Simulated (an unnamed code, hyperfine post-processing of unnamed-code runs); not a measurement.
# From spin density to shift: 23Na in NaCrO2

A spin-polarised calculation (DFT, PBEsol+U, plane-wave PAW, default files (PAW set soft_2), collinear spin, scalar-relativistic; the unnamed code) with all Cr moments parallel (S = 1.5 each) puts a spin density ρ↑ − ρ↓ of 0.01845 e/Å³, counted along the moments, at one Na nucleus (12 Cr through links of 92° (12) and 168° (6)). Take g = 2, spin-only moments and Θ = 0 K (a pure Curie law); γ/2π of 23Na is 11.2688 MHz/T.

**Task.** Find the contact field, the hyperfine constant and the contact shift at 298 K and 270 K, supposing that the crystal is a paramagnet with these local moments at both.

1. A spin density ρ_s carries a moment density μB ρ_s, and the contact field is B_c = (2μ₀/3) μB ρ_s. For 1 e/Å³ that is 7.769 T, so B_c = 0.1433 T.

2. With H = A S·I summed over the ions, A = γB_c/(2πS) = 11.2688 × 0.1433 / 1.5 = 1.08 MHz.

3. In a field B0 the paramagnet reaches only a fraction of saturation, M/M_sat = g μB (S + 1) B0 / [3 k_B (T − Θ)]. At 298 K this is 3.7568e-03 per tesla, or 1.77 % at 4.7 T.

4. The shift is that fraction of B_c over B0, so B0 drops out: δ = 0.1433 × 3.7568e-03 × 10⁶ = 538 ppm at 298 K.

5. At 270 K it scales by (298 − Θ)/(270 − Θ) = 1.104, to 594 ppm.

6. The sign says that the spin at the nucleus is parallel to the Cr moments, as where half-filled orbitals delocalise onto the site. Over this level and the 2 others of the session's ladder with the same moment and an open gap (any hybrids aside), the field runs from 0.143 to 0.175 T. Orbital and pseudocontact parts are not included.

Cost of the run (unnamed code, SCF and fields at the nuclei, PBEsol+U, spin-polarised, NaCrO2, 8 atoms, k-mesh 8×8×8, cutoff 420 eV): 31 s of wall time on 4 threads of Arm Neoverse V1, shared host.

[Hosts, paths, dates, database ids (printed as entryN), source tags and the programs' standing remarks are cut or masked in the printed files.]
